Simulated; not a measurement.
## As, mode at q = (-0.5, -0.5, -0.5) of 195.6i cm⁻¹, pattern of space group no. 74: energy from the parent against largest atomic shift, fitted and tested on a withheld row

System: As, mode at q = (-0.5, -0.5, -0.5) of 195.6i cm⁻¹, pattern of space group no. 74, 2 As in the cell. Cell as run: a = 3.802, b = 3.802, c = 3.802 Å, angles 90.0, 60.0, 60.0°, 2 atoms. From the study “What As (Pm-3m, 1 atom in the cell) distorts into”.

Method: DFT PBEsol, scalar-relativistic, plane waves, PAW. Settings shared by all rows: cutoff 420 eV, Methfessel-Paxton occupations, smearing width 0.15 eV. Each path keeps the symmetry of its pattern, so a lower phase may lie along a pattern not tried.

Results; the value marked ? is withheld:

```tsv
largest atomic shift (Å)	energy from the parent (meV/atom)
0	0.0
0.04	-9.2
0.08	?
0.14	-47.5
0.22	2.0
0.32	232.9
```

What energy from the parent should the row at largest atomic shift = 0.08 Å hold? Fit a suitable law to the other rows.

**Law.** Measured from the parent, where it is zero, the energy is expanded in even powers of the amplitude, as for a mode whose two signs are alike. In symbols, E = c2 u² + c4 u⁴ + c6 u⁶, with energy from the parent in meV/atom.

**Fit.** Least squares on 4 rows gives c2 = -4645.41, c4 = 123122 and c6 = -542440.

```tsv
largest atomic shift (Å)	computed	fit	computed − fit
0.04	-9.2	-7.12	-2.08
0.14	-47.5	-47.84	0.34
0.22	2.0	2.08	-0.08
0.32	232.9	232.90	0.00
```

The quadratic term is negative, so the parent is unstable along this mode; the fit's minimum lies at u = 0.149 Å, 48.4 meV/atom down.

**Prediction.** At largest atomic shift = 0.08 Å the law predicts -24.83 meV/atom. The computed value is -29.3 meV/atom, 4.47 below the prediction. The row lies between fitted rows, so this is an interpolation.

So the prediction fails: the law follows the fitted rows but not this one.

Measured cost of this study's runs, whether or not they are used above (PBEsol, As, cutoff 420 eV), all on 4 threads of Arm Neoverse V1, shared host:

| run | atoms | k-mesh | q-mesh | runs | wall time |
| --- | --- | --- | --- | --- | --- |
| SCF | 1 | 6×6×6 | – | 1 | 0.83 s |
| cell relaxation | 1 | 14×14×14 | – | 1 | 2.3 s |
| cell relaxation | 1 | 16×16×16 | – | 1 | 3 s |
| DFPT phonons | 1 | 16×16×16 | 4×4×4 | 3 | 92 to 95 s each |
| SCF | 1 | 16×16×16 | – | 2 | 0.78 to 1.5 s each |
| SCF | 2 | 14×14×14 | – | 17 | 1 to 5 s each |
| cell relaxation | 2 | 14×14×14 | – | 3 | 8.3 to 28 s each |
| DFPT phonons | 2 | 14×14×14 | – | 1 | 27 s |
| cell relaxation | 2 | 12×12×12 | – | 1 | 9.2 s |
| DFPT phonons | 2 | 12×12×12 | – | 1 | 30 s |

[Logs are printed without paths, hosts, clocks, repeated set-up lines and the standing remarks that a program may print on its own settings, such as how far it seeks lower states.]

[Hosts, paths, dates, database ids (printed as entryN), source tags and the programs' standing remarks are cut or masked in the printed files.]
